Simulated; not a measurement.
# V_Al in AlN (P6_3mc), charge −1

One charge state (−1) of a vacancy in AlN (P6_3mc), run in a cell of 72 host atoms with 1 Al taken out.

Program: an electronic-structure code. Level of theory: plane-wave PAW DFT, r2SCAN; relaxation and single points of a defect supercell at fixed charge in a uniform background. Results are calculated unless marked as measured.

**1. The structure**

The cell holds 71 atoms: 35 Al and 36 N. Cell: a = 9.320 Å, b = 9.320 Å, c = 9.956 Å, α = 90.0°, β = 90.0°, γ = 120.0°. It derives from AlN (space group P6_3mc). Nearest the centre at fractional (0.444, 0.556, 0.500): N11 at 1.89 Å, N42 at 1.89 Å, N34 at 1.89 Å, N39 at 1.90 Å, Al9 at 3.07 Å, Al40 at 3.07 Å, Al33 at 3.07 Å, Al13 at 3.07 Å. The cell carries charge −1.

As a file:

```xyz
71
Lattice="9.3196 0.0000 0.0000 -4.6598 8.0710 0.0000 0.0000 0.0000 9.9565" Properties=species:S:1:pos:R:3 pbc="T T T"
Al    1.5533    0.8968    2.4852
Al    0.0000    1.7936    4.9743
N     1.5533    0.8968    4.3848
N     0.0000    1.7936    1.8957
Al    1.5533    0.8968    7.4634
Al    0.0000    1.7936    9.9525
N     1.5533    0.8968    9.3631
N     0.0000    1.7936    6.8739
Al    0.0000    3.5871    2.4852
Al   -1.5533    4.4839    4.9743
N     0.0000    3.5871    4.3848
N    -1.5533    4.4839    1.8957
Al    0.0000    3.5871    7.4634
Al   -1.5533    4.4839    9.9525
N     0.0000    3.5871    9.3631
N    -1.5533    4.4839    6.8739
Al   -1.5533    6.2774    2.4852
Al   -3.1065    7.1742    4.9743
N    -1.5533    6.2774    4.3848
N    -3.1065    7.1742    1.8957
Al   -1.5533    6.2774    7.4634
Al   -3.1065    7.1742    9.9525
N    -1.5533    6.2774    9.3631
N    -3.1065    7.1742    6.8739
Al    4.6598    0.8968    2.4852
Al    3.1065    1.7936    4.9743
N     4.6598    0.8968    4.3848
N     3.1065    1.7936    1.8957
Al    4.6598    0.8968    7.4634
Al    3.1065    1.7936    9.9525
N     4.6598    0.8968    9.3631
N     3.1065    1.7936    6.8739
Al    3.1065    3.5871    2.4852
N     3.1065    3.5871    4.3848
N     1.5533    4.4839    1.8957
Al    3.1065    3.5871    7.4634
Al    1.5533    4.4839    9.9525
N     3.1065    3.5871    9.3631
N     1.5533    4.4839    6.8739
Al    1.5533    6.2774    2.4852
Al    0.0000    7.1742    4.9743
N     1.5533    6.2774    4.3848
N     0.0000    7.1742    1.8957
Al    1.5533    6.2774    7.4634
Al    0.0000    7.1742    9.9525
N     1.5533    6.2774    9.3631
N     0.0000    7.1742    6.8739
Al    7.7663    0.8968    2.4852
Al    6.2130    1.7936    4.9743
N     7.7663    0.8968    4.3848
N     6.2130    1.7936    1.8957
Al    7.7663    0.8968    7.4634
Al    6.2130    1.7936    9.9525
N     7.7663    0.8968    9.3631
N     6.2130    1.7936    6.8739
Al    6.2130    3.5871    2.4852
Al    4.6598    4.4839    4.9743
N     6.2130    3.5871    4.3848
N     4.6598    4.4839    1.8957
Al    6.2130    3.5871    7.4634
Al    4.6598    4.4839    9.9525
N     6.2130    3.5871    9.3631
N     4.6598    4.4839    6.8739
Al    4.6598    6.2774    2.4852
Al    3.1065    7.1742    4.9743
N     4.6598    6.2774    4.3848
N     3.1065    7.1742    1.8957
Al    4.6598    6.2774    7.4634
Al    3.1065    7.1742    9.9525
N     4.6598    6.2774    9.3631
N     3.1065    7.1742    6.8739
```

Screening for the image-charge correction: ε∞ = (4.49, 4.49, 4.72), ε0 = (8.15, 8.15, 9.65), computed on the host (DFPT, PBEsol, on the r2SCAN cell), and a cell off the functional's own equilibrium shifts the ionic part.

The cell's shortest repeat is 9.3 Å.

Spin is on, and the cell's moment is fixed at 2 μB.

**2. Geometry, r2SCAN**

Each atom starts 0.05 Å or so off its site in a random direction: a symmetric start keeps its symmetry, and would miss off-centre moves and Jahn–Teller distortions. Forces are taken at one point at (¼, ¼, ¼). The cell holds 1 electron more than the neutral one, with a uniform background that keeps it neutral on the whole. The moment is locked at 2 μB to get this spin state; other moments, where tried, are runs of their own.

Contents of qm1_M2.relax/input.yaml:

```yaml
crystal:
  lattice:
    - [9.31956554, 9.0e-08, 0.0]
    - [-4.65978284, 8.07098046, 0.0]
    - [0.0, 0.0, 9.95647772]
  atoms:
    - { symbol: Al, position: [0.22222222, 0.11111111, 0.24960167] }
    - { symbol: Al, position: [0.11111111, 0.22222222, 0.49960167] }
    - { symbol: "N", position: [0.22222222, 0.11111111, 0.44039833] }
    - { symbol: "N", position: [0.11111111, 0.22222222, 0.19039833] }
    - { symbol: Al, position: [0.22222222, 0.11111111, 0.74960167] }
    - { symbol: Al, position: [0.11111111, 0.22222222, 0.99960167] }
    - { symbol: "N", position: [0.22222222, 0.11111111, 0.94039833] }
    - { symbol: "N", position: [0.11111111, 0.22222222, 0.69039833] }
    - { symbol: Al, position: [0.22222222, 0.44444444, 0.24960167] }
    - { symbol: Al, position: [0.11111111, 0.55555556, 0.49960167] }
    - { symbol: "N", position: [0.22222222, 0.44444444, 0.44039833] }
    - { symbol: "N", position: [0.11111111, 0.55555556, 0.19039833] }
    - { symbol: Al, position: [0.22222222, 0.44444444, 0.74960167] }
    - { symbol: Al, position: [0.11111111, 0.55555556, 0.99960167] }
    - { symbol: "N", position: [0.22222222, 0.44444444, 0.94039833] }
    - { symbol: "N", position: [0.11111111, 0.55555556, 0.69039833] }
    - { symbol: Al, position: [0.22222222, 0.77777778, 0.24960167] }
    - { symbol: Al, position: [0.11111111, 0.88888889, 0.49960167] }
    - { symbol: "N", position: [0.22222222, 0.77777778, 0.44039833] }
    - { symbol: "N", position: [0.11111111, 0.88888889, 0.19039833] }
    - { symbol: Al, position: [0.22222222, 0.77777778, 0.74960167] }
    - { symbol: Al, position: [0.11111111, 0.88888889, 0.99960167] }
    - { symbol: "N", position: [0.22222222, 0.77777778, 0.94039833] }
    - { symbol: "N", position: [0.11111111, 0.88888889, 0.69039833] }
    - { symbol: Al, position: [0.55555556, 0.11111111, 0.24960167] }
    - { symbol: Al, position: [0.44444444, 0.22222222, 0.49960167] }
    - { symbol: "N", position: [0.55555556, 0.11111111, 0.44039833] }
    - { symbol: "N", position: [0.44444444, 0.22222222, 0.19039833] }
    - { symbol: Al, position: [0.55555556, 0.11111111, 0.74960167] }
    - { symbol: Al, position: [0.44444444, 0.22222222, 0.99960167] }
    - { symbol: "N", position: [0.55555556, 0.11111111, 0.94039833] }
    - { symbol: "N", position: [0.44444444, 0.22222222, 0.69039833] }
    - { symbol: Al, position: [0.55555556, 0.44444444, 0.24960167] }
    - { symbol: "N", position: [0.55555556, 0.44444444, 0.44039833] }
    - { symbol: "N", position: [0.44444444, 0.55555556, 0.19039833] }
    - { symbol: Al, position: [0.55555556, 0.44444444, 0.74960167] }
    - { symbol: Al, position: [0.44444444, 0.55555556, 0.99960167] }
    - { symbol: "N", position: [0.55555556, 0.44444444, 0.94039833] }
    - { symbol: "N", position: [0.44444444, 0.55555556, 0.69039833] }
    - { symbol: Al, position: [0.55555556, 0.77777778, 0.24960167] }
    - { symbol: Al, position: [0.44444444, 0.88888889, 0.49960167] }
    - { symbol: "N", position: [0.55555556, 0.77777778, 0.44039833] }
    - { symbol: "N", position: [0.44444444, 0.88888889, 0.19039833] }
    - { symbol: Al, position: [0.55555556, 0.77777778, 0.74960167] }
    - { symbol: Al, position: [0.44444444, 0.88888889, 0.99960167] }
    - { symbol: "N", position: [0.55555556, 0.77777778, 0.94039833] }
    - { symbol: "N", position: [0.44444444, 0.88888889, 0.69039833] }
    - { symbol: Al, position: [0.88888889, 0.11111111, 0.24960167] }
    - { symbol: Al, position: [0.77777778, 0.22222222, 0.49960167] }
    - { symbol: "N", position: [0.88888889, 0.11111111, 0.44039833] }
    - { symbol: "N", position: [0.77777778, 0.22222222, 0.19039833] }
    - { symbol: Al, position: [0.88888889, 0.11111111, 0.74960167] }
    - { symbol: Al, position: [0.77777778, 0.22222222, 0.99960167] }
    - { symbol: "N", position: [0.88888889, 0.11111111, 0.94039833] }
    - { symbol: "N", position: [0.77777778, 0.22222222, 0.69039833] }
    - { symbol: Al, position: [0.88888889, 0.44444444, 0.24960167] }
    - { symbol: Al, position: [0.77777778, 0.55555556, 0.49960167] }
    - { symbol: "N", position: [0.88888889, 0.44444444, 0.44039833] }
    - { symbol: "N", position: [0.77777778, 0.55555556, 0.19039833] }
    - { symbol: Al, position: [0.88888889, 0.44444444, 0.74960167] }
    - { symbol: Al, position: [0.77777778, 0.55555556, 0.99960167] }
    - { symbol: "N", position: [0.88888889, 0.44444444, 0.94039833] }
    - { symbol: "N", position: [0.77777778, 0.55555556, 0.69039833] }
    - { symbol: Al, position: [0.88888889, 0.77777778, 0.24960167] }
    - { symbol: Al, position: [0.77777778, 0.88888889, 0.49960167] }
    - { symbol: "N", position: [0.88888889, 0.77777778, 0.44039833] }
    - { symbol: "N", position: [0.77777778, 0.88888889, 0.19039833] }
    - { symbol: Al, position: [0.88888889, 0.77777778, 0.74960167] }
    - { symbol: Al, position: [0.77777778, 0.88888889, 0.99960167] }
    - { symbol: "N", position: [0.88888889, 0.77777778, 0.94039833] }
    - { symbol: "N", position: [0.77777778, 0.88888889, 0.69039833] }
  host:
    repeats: [3, 3, 2]
    atoms:
      - { symbol: Al, position: [0.66666667, 0.33333333, 0.49920333] }
      - { symbol: Al, position: [0.33333333, 0.66666667, 0.99920333] }
      - { symbol: "N", position: [0.66666667, 0.33333333, 0.88079667] }
      - { symbol: "N", position: [0.33333333, 0.66666667, 0.38079667] }
total_charge: -1
basis:
  ecutwfc: 500
  xc_grid: 2
hamiltonian:
  xc: r2scan
  pseudopotentials: { kind: paw, paw: { folder: soft_1 } }
kpoints:
  mp_grid: { grid: [1, 1, 1], shift: [0.25, 0.25, 0.25] }
magnetization:
  spin_polarized: true
  initial_magnetization: 2
  spin_locking: { lock_magnetization: hard }
scf:
  occupations: { method: fixed }
  max_iter: 100
output:
  forces: true
  charged_corrections:
    epsilon: [4.49, 4.49, 4.72]
    static_epsilon: [8.15, 8.15, 9.65]
    defect_position: [0.444444, 0.555556, 0.499602]
relax:
  f_tol: 0.02
  max_steps: 80
  random_displacement: { amplitude: 0.05, seed: 5765 }
checkpoint:
  write: "../qm1_M2.relax.run"
  compress: false
  write_wavefunctions: true
  write_every: 100000
```

Command:

```
> dft run input.yaml --threads 4 --pin off --max-ram 15073MiB --backend cpu --events-out ev --progress --plain --runs-dir out
```

Numbers of over 12 decimals in the logs are rounded to 6 here.

The log of the run:

```text
[... repeated set-up lines and file paths are left out, and long positions are rounded to six places ...]
Warning: This run holds its total moment fixed (magnetization.spin_locking.lock_magnetization: hard) and mixes its density by anderson or broyden (scf.mixing.algorithm, typed or taken by auto). [...]
Engine: dft, aarch64-unknown-linux-gnu
Pseudopotentials: kind: paw
Pseudopotential: Al, paw, valence charge 3, recommended cutoff 500 eV (meta_gga), soft_1/Al.paw
Pseudopotential: N, paw, valence charge 5, recommended cutoff 500 eV (meta_gga), soft_1/N.paw
Functional definition: r2SCAN
  parameter k0 = 0.174
  parameter k1 = 0.065
  parameter a1 = 4.9479
  exchange = r2scan_x(k0 = k0, k1 = k1, a1 = a1)
  correlation = r2scan_c
Crystal: 71 atoms, lattice volume = 748.907 Å³
Basis set: ecut = 500 eV, 18913 PW (Γ), exchange–correlation on 144×144×150 points (8 copies of the dense FFT grid, shifted against one another)
Bands: 215, of which v1, the nominal top of the filled ones, is band 143 counted from 1 (142 counted from 0)
Symmetry: 1 space group operations
k-points: 1
Non-local potential: Al, projectors of the file, l = 0: 2, l = 1: 2, l = 2: 1
Non-local potential: N, projectors of the file, l = 0: 2, l = 1: 2, l = 2: 1
PAW form: soft (Blöchl's): semilocal exchange-correlation on the pseudo side does not see the compensation charge
PAW frozen core: Al, regenerated for the run's functional (the file was generated under x = pbe(κ = 0.804, μ = 0.219515), c = pbe(β = 0.066725))
PAW frozen core: N, regenerated for the run's functional (the file was generated under x = pbe(κ = 0.804, μ = 0.219515), c = pbe(β = 0.066725))
PAW one-centre angular grid: Al, 302 points (default); XC on 160 Gauss nodes
PAW one-centre angular grid: N, 302 points (default); XC on 160 Gauss nodes
Initial density: superposition of atomic densities (chi_scale 0.1, normalization cell, long waves kept (reshape's long-wave potential 0.14 eV rms))
Starting moments: Σ|m| = 2 μB on 71 of 71 sites
Initial wavefunctions: pseudopotential atomic-orbital guess
Functional: x = r2scan, c = r2scan; τ floored in thin density (d = 2e-4 eV/Å³)
SCF iter   1: F=—  HF=-32897.779611 eV  |F-HF|=—  |Δ(HF+E_count)|=         —  Δρ=6.60e-2 (↑6.51e-2 ↓6.60e-2)  dr2=1.54e2  dr2_τ=4.63e0  dr2_m=7.95e-1  M=2.000 μB ∫|m|=2.025 μB  β_m=1.20  ethr=3.10e-3  ⟨swp⟩=5.0  Hψ=1408  notcnv=0  defer=132
preconditioner: auto → Resta (q_TF=auto, 2.324 Å⁻¹)  ε∞=3.3  [insulator: Δε(μ)=0.297 eV  Ē_g=15.039 eV  n_scr=144 (ndim 8)  ℏωp=22.9 eV  f_vac=0.000  ε∞_Penn≈3.3]
spin=Collinear: Resta preconditioning applied to the charge; magnetization (m = ρ↑ − ρ↓) channel mixes plain (no charge-response kernel on spin).
SCF iter   2: F=—  HF=-32868.656446 eV  |F-HF|=—  |Δ(HF+E_count)|=    2.91e1  Δρ=3.42e-2 (↑3.42e-2 ↓3.41e-2)  dr2=4.23e1  dr2_τ=3.48e-1  dr2_m=1.16e-2  M=2.000 μB ∫|m|=2.246 μB  β_m=1.20  ethr=3.10e-3  ⟨swp⟩=3.0  Hψ=746  notcnv=0  defer=137  κ⁻¹=1.0e0(r=1)
SCF iter   3: F=—  HF=-32865.118011 eV  |F-HF|=—  |Δ(HF+E_count)|=    3.54e0  Δρ=1.82e-2 (↑1.75e-2 ↓1.82e-2)  dr2=5.99e0  dr2_τ=6.82e-2  dr2_m=5.82e-2  M=2.000 μB ∫|m|=2.338 μB  β_m=1.20  ethr=3.10e-3  ⟨swp⟩=2.5  Hψ=661  notcnv=0  defer=139  κ⁻¹=7.0e-2(r=2)
SCF iter   4: F=—  HF=-32865.751760 eV  |F-HF|=—  |Δ(HF+E_count)|=   6.34e-1  Δρ=1.30e-2 (↑1.20e-2 ↓1.30e-2)  dr2=2.76e0  dr2_τ=3.42e-2  dr2_m=3.31e-2  M=2.000 μB ∫|m|=2.331 μB  β_m=1.20  ethr=2.09e-3  ⟨swp⟩=2.0  Hψ=595  notcnv=0  defer=140  κ⁻¹=9.6e-3(r=3)
SCF iter   5: F=—  HF=-32865.819298 eV  |F-HF|=—  |Δ(HF+E_count)|=   6.75e-2  Δρ=7.24e-3 (↑5.61e-3 ↓7.24e-3)  dr2=1.05e0  dr2_τ=1.20e-2  dr2_m=3.34e-2  M=2.000 μB ∫|m|=2.316 μB  β_m=1.20  ethr=9.66e-4  ⟨swp⟩=2.0  Hψ=594  notcnv=0  defer=139  κ⁻¹=2.5e-3(r=4)
SCF iter   6: F=—  HF=-32865.884209 eV  |F-HF|=—  |Δ(HF+E_count)|=   6.49e-2  Δρ=7.60e-3 (↑4.21e-3 ↓7.60e-3)  dr2=8.08e-1  dr2_τ=1.46e-2  dr2_m=8.25e-2  M=2.000 μB ∫|m|=2.323 μB  β_m=1.20  ethr=3.67e-4  ⟨swp⟩=3.0  Hψ=525  notcnv=0  defer=140  κ⁻¹=8.8e-4(r=5)
SCF iter   7: F=—  HF=-32865.950924 eV  |F-HF|=—  |Δ(HF+E_count)|=   6.67e-2  Δρ=4.60e-3 (↑2.24e-3 ↓4.60e-3)  dr2=3.23e-1  dr2_τ=4.52e-3  dr2_m=2.61e-2  M=2.000 μB ∫|m|=2.312 μB  β_m=1.20  ethr=2.83e-4  ⟨swp⟩=2.5  Hψ=599  notcnv=0  defer=140  κ⁻¹=5.0e-4(r=6)
SCF iter   8: F=—  HF=-32865.952731 eV  |F-HF|=—  |Δ(HF+E_count)|=   1.81e-3  Δρ=2.60e-3 (↑1.03e-3 ↓2.60e-3)  dr2=9.03e-2  dr2_τ=1.52e-3  dr2_m=1.04e-2  M=2.000 μB ∫|m|=2.310 μB  β_m=1.20  ethr=1.13e-4  ⟨swp⟩=2.5  Hψ=602  notcnv=0  defer=140  κ⁻¹=2.8e-4(r=7)
SCF iter   9: F=—  HF=-32865.955940 eV  |F-HF|=—  |Δ(HF+E_count)|=   3.21e-3  Δρ=3.33e-3 (↑7.60e-4 ↓3.33e-3)  dr2=1.40e-1  dr2_τ=2.30e-3  dr2_m=1.87e-2  M=2.000 μB ∫|m|=2.315 μB  β_m=1.20  ethr=3.16e-5  ⟨swp⟩=3.0  Hψ=608  notcnv=0  defer=140  κ⁻¹=2.0e-4(r=8)
SCF iter  10: F=—  HF=-32865.957022 eV  |F-HF|=—  |Δ(HF+E_count)|=   1.08e-3  Δρ=1.51e-3 (↑4.94e-4 ↓1.51e-3)  dr2=3.01e-2  dr2_τ=4.57e-4  dr2_m=3.53e-3  M=2.000 μB ∫|m|=2.311 μB  β_m=1.20  ethr=3.16e-5  ⟨swp⟩=3.0  Hψ=603  notcnv=0  defer=140  κ⁻¹=5.4e-5(r=8)
[...]
relax step   7: F+E_penalty+E_count = -32868.66206691 eV  Δ(F+E_penalty+E_count) = -1.177e-4 eV  max|allowed force component| = 3.494e-3 eV/Å  Δτ_max = 0.0025 Å  (10 SCF iters, accepted)
NSCF: frozen V_eff on 1 k-points
the band table was solved once a step of the walk had ended and its energy, with any forces and stress, was formed, with the checks that follow a solve (2426 applications of the Hamiltonian). They found nothing against the state; [...]
iter 1 solved again at ethr=1.37e-11 eV; its pass at ethr=3.10e-3 eV (dr2=3.93e-8 eV) is discarded
SCF iter   1: F=—  HF=-32868.662067 eV  |F-HF|=—  |Δ(HF+E_count)|=         —  Δρ=1.71e-6 (↑1.19e-6 ↓1.71e-6)  dr2=3.96e-8  dr2_τ=5.60e-10  dr2_m=2.28e-9  M=2.000 μB ∫|m|=2.290 μB  β_m=1.20  ethr=1.37e-11  ⟨swp⟩=1.0  Hψ=1200  notcnv=0
SCF iter   2: F=-32868.662067 eV  HF=-32868.662067 eV  |F-HF|=8.95e-10  |Δ(HF+E_count)|=   8.23e-9  Δρ=1.17e-6 (↑8.88e-7 ↓1.17e-6)  dr2=2.49e-8  dr2_τ=1.84e-10  dr2_m=4.45e-10  M=2.000 μB ∫|m|=2.290 μB  ethr=1.37e-11  ⟨swp⟩=3.0  Hψ=863  notcnv=0
SCF 8 converged in 2 iterations: F = -32868.662067 eV  dr2 = 2.49e-8
NSCF: frozen V_eff on 1 k-points
the band table was solved once a step of the walk had ended and its energy, with any forces and stress, was formed, with the checks that follow a solve (1596 applications of the Hamiltonian). They found nothing against the state; [...]
SCF converged after 2 iterations
Stability not checked: this state was not tested for a lower state beside it, because the mixer in use, unlike msr1, does not test its closes by its own steps (another_mixer; see scf.mixing.algorithm and scf.lower_state_search)
Magnetization: 2.0000 μB (144.0000 up, 142.0000 down)
Absolute magnetization: 2.2937 μB (∫|ρ↑−ρ↓|, with the PAW one-centre terms)
Spin contamination: 0.0184 ħ² per cell (⟨S²⟩ above its minimum at these occupations)
Per-site moments (μB) at R_I (Å): [(1.4827846156842475e-5, 0.776142), (-0.000687116, 0.746645), (0.00155837, 0.774357), [... 68 left out ...]
Free energy (F): -32868.662067 eV
Harris-Foulkes:  -32868.662067 eV  (|F-HF|=8.95e-10)
Internal energy: -32868.662067 eV  (E = F + TS)
E sigma→0 (E₀):  -32868.662067 eV
Fermi energy:    7.576525 (↑ 6.967836, ↓ 7.576525) eV
--- Per-component energies (eV) ---
  E_band       = 335.008523
  E_kinetic    = 5659.957557
  E_local      = -7759.229153  (includes V_loc(G=0)·N_el)
  E_nonlocal   = 1567.207325
  E_hartree    = 2872.033781
  E_xc         = -3436.272528
  E_vxc        = -4219.334663  (∫ρ·V_xc dr)
  E_paw        = -21305.485176  (= ΣΔE_a)
  E_vpaw       = -883.569905  (= ΣTr[D̂ρ^β])
  E_aug_tail   = 0.000362  (compensation charges beyond the density's cutoff)
  E_vtau       = 225.909487  (kinetic-family band-sum trace: ∫τ·v_τ [+ j·A + Jᵃ·Aᵃ] dr)
  E_ewald      = -10463.706118
  E_core_change = -3.168116  (= ΣΔE_core)
  E_smearing   = -0.000000  (= −TS)
  E_closure    = 0.000000  (closes the sum)
  E_deformation_potential = -16.908889  (in the stress; not in F)
  Σ components = -32868.662067   (vs F -32868.662067, Δ=0.00e0)
--- Forces (eV/Å), atoms counted from 1 ---
  atom   1  Al    -0.00047810     0.00025052     0.00056170
  atom   2  Al    -0.00101215    -0.00285309    -0.00225612
  [... 6 atoms left out ...]
  atom   9  Al     0.00119784     0.00111144     0.00003381
  [... 1 atom left out ...]
  atom  11  N      0.00103230     0.00046543     0.00076948
  [... 1 atom left out ...]
  atom  13  Al    -0.00349513    -0.00188706    -0.00024245
  [... 19 atoms left out ...]
  atom  33  Al     0.00047311    -0.00002249     0.00216603
  atom  34  N     -0.00063231     0.00001358    -0.00056209
  [... 1 atom left out ...]
  atom  36  Al     0.00300002    -0.00219968     0.00053173
  [... 2 atoms left out ...]
  atom  39  N     -0.00019634     0.00099176     0.00113662
  atom  40  Al     0.00016364     0.00006653     0.00303349
  [... 1 atom left out ...]
  atom  42  N     -0.00066891    -0.00040057    -0.00104674
  [... 1 atom left out ...]
  atom  44  Al    -0.00044713     0.00256940    -0.00058082
  [... 27 atoms left out ...]
  max |Σ_I F_I| component: 1.10e-2 eV/Å
--- Charged-cell corrections in eV (Makov–Payne, q = -1.000 e, ε = [8.150, 8.150, 9.650]) ---
  F (periodic)     = -32868.662067  (uncorrected; the corrections below are reported, never added to it)
  E_corr1          = +0.262777  (monopole, q²α_M/2ε̄L, of the cell on which ε is isotropic)
  F Makov-Payne    = -32868.399289  (F + E_corr1; no measured alignment; for a localised charge, not one spread in a band: unchecked)
  no potential alignment in this run, which stands beside a crystal: run the host's input off dft write-host-input, and read the two finished runs by dft place-levels (neither reads a slab, a wire or a sheet, whose cell leaves a vacuum)
--- Band table (eV) ---
  k-point 0 ↑: bands = ["-9.0755", "-8.8007", "-8.7079", "-8.6042", [... 207 left out ...] "17.5789", "17.6435", "17.6933", "17.8010"]
  k-point 0 ↓: bands = ["-9.0464", "-8.7740", "-8.6528", "-8.5640", [... 207 left out ...] "17.6036", "17.7071", "17.7541", "17.8571"]
--- Relaxed structure (7 steps of the walk, 6 accepted, 0 SCFs on fresh bases) ---
  F+E_penalty+E_count = -32868.66206691 eV   max|allowed force component| = 3.494e-3 eV/Å
  atoms:
    - { symbol: Al, position: [0.223065, 0.112169, 0.249768] }
    - { symbol: Al, position: [0.112781, 0.224171, 0.499927] }
    [... 6 atoms left out ...]
    - { symbol: Al, position: [0.224478, 0.445485, 0.253729] }
    [... 1 atom left out ...]
    - { symbol: N, position: [0.202055, 0.433849, 0.437098] }
    [... 1 atom left out ...]
    - { symbol: Al, position: [0.220959, 0.444087, 0.746277] }
    [... 19 atoms left out ...]
    - { symbol: Al, position: [0.555537, 0.446025, 0.248558] }
    - { symbol: N, position: [0.568409, 0.433173, 0.434718] }
    [... 1 atom left out ...]
    - { symbol: Al, position: [0.557363, 0.444225, 0.748172] }
    [... 2 atoms left out ...]
    - { symbol: N, position: [0.445558, 0.556154, 0.709414] }
    - { symbol: Al, position: [0.556005, 0.777010, 0.253688] }
    [... 1 atom left out ...]
    - { symbol: N, position: [0.567783, 0.799558, 0.437196] }
    [... 1 atom left out ...]
    - { symbol: Al, position: [0.557541, 0.780689, 0.746334] }
    [... 27 atoms left out ...]
```

The job ended after 3.9 min (4 threads of Arm Neoverse V2, shared host; peak memory 2.6 GiB; 15 min of CPU time).

(Continued in part 2 of 2.)

[Logs are printed without paths, hosts, clocks, repeated set-up lines and the standing remarks that a program may print on its own settings, such as how far it seeks lower states.]

[Hosts, paths, dates, database ids (printed as entryN), source tags and the programs' standing remarks are cut or masked in the printed files.]

[A defect's name tells the site on which it was built; relaxed atoms can leave that site.]

[For some hosts the program warned that the k-mesh of the response run may be too coarse for force constants and the static dielectric constant; such warnings are not shown here.]
